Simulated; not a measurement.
## CuCl (F-43m): vibrational entropy S against temperature, fitted and tested on a withheld row

System: CuCl (F-43m), 1 Cu and 1 Cl in the cell. Cell as run: a = 3.682, b = 3.682, c = 3.682 Å, angles 60.0, 60.0, 60.0°, 2 atoms. From the study “CuCl (F-43m): phonons and vibrational spectra”.

Method: DFT LDA, scalar-relativistic, plane waves, PAW; PAW set soft_1. Settings shared by all rows: cutoff 420 eV, 9×9×9 k-mesh, 3×3×3 q-mesh, fixed occupations, PAW set soft 1. The program's warnings: image ties in doubt and phonon interpolation lacks quadrupole term. Without the field, the optical modes at Γ span 190 to 190 cm⁻¹. With the macroscopic field of the longitudinal modes the top of the zone-centre spectrum lies at 217 cm⁻¹, against 190 cm⁻¹ without it. The tensors are the static, non-resonant ones, while 532 nm light (2.33 eV) lies above the computed gap. These are harmonic frequencies at zero temperature: anharmonic shifts, linewidths and thermal expansion are left out.

Harmonic thermodynamic functions per atom, from the density of states. Interpolated from a 3×3×3 q mesh.

Computed values, one withheld:

```
temperature (K)  vibrational entropy S (J/mol-atom/K)
              0                                  0.00
             50                                  7.86
            100                                 16.58
            200                                 29.90
            300                                 39.09
            400                                 45.93
            500                                     ?
            600                                 55.80
            700                                 59.59
            800                                 62.88
            900                                 65.80
           1000                                 68.41
```

Choose a law, fit it, and give the withheld vibrational entropy S (temperature = 500 K).

**Law.** At high temperature the harmonic entropy is S = 3R [ln(T/θ₀) + 1] + b/T², with kθ₀ the geometric mean of ħω, so S − 3R ln T is a straight line in 1/T² (3R = 24.943 J/(mol K), T in K). Only rows from 300 K up are used. In symbols, S − 3R ln T = c0 + c1 (10⁴/T²), with vibrational entropy S in J/mol-atom/K.

**Fit.** Least squares on 7 rows: the means are 0.0371096 for 10⁴/T² and -103.7 for S − 3R ln T; the sums about the means are Sxx = 0.00829651 and Sxy = 0.0584315. So c1 = Sxy/Sxx = 7.0429 and c0 = -103.7 − c1 × 0.0371096 = -103.962.

```
temperature (K)    10⁴/T²  S − 3R ln T  computed     fit  computed − fit
            300   0.11111    -103.1817     39.09  39.092          -0.002
            400    0.0625    -103.5175     45.93  45.926           0.004
            600  0.027778    -103.7612     55.80  55.795           0.005
            700  0.020408    -103.8162     59.59  59.588           0.002
            800  0.015625    -103.8569     62.88  62.885          -0.005
            900  0.012346    -103.8749     65.80  65.800           0.000
           1000      0.01    -103.8929     68.41  68.411          -0.001
```

The intercept is 3R (1 − ln θ₀), so θ₀ = exp(1 − c0/3R) = 176 K, or 122 cm⁻¹.

**Prediction.** At temperature = 500 K, 10⁴/T² = 0.04, the fit gives S − 3R ln T = -103.6803, so the law predicts 51.333 J/mol-atom/K. The computed value is 51.34 J/mol-atom/K, within one unit of its last digit of the prediction. The row lies between fitted rows, so this is an interpolation.

Cost of the run (DFPT phonons, LDA, CuCl, 2 atoms, k-mesh 9×9×9, cutoff 420 eV, q-mesh 3×3×3): 98 s of wall time on 4 threads of Intel Xeon 6975P-C (Granite Rapids), shared host.

[Logs are printed without paths, hosts, clocks, repeated set-up lines and the standing remarks that a program may print on its own settings, such as how far it seeks lower states.]

[Hosts, paths, dates, database ids (printed as entryN), source tags and the programs' standing remarks are cut or masked in the printed files.]
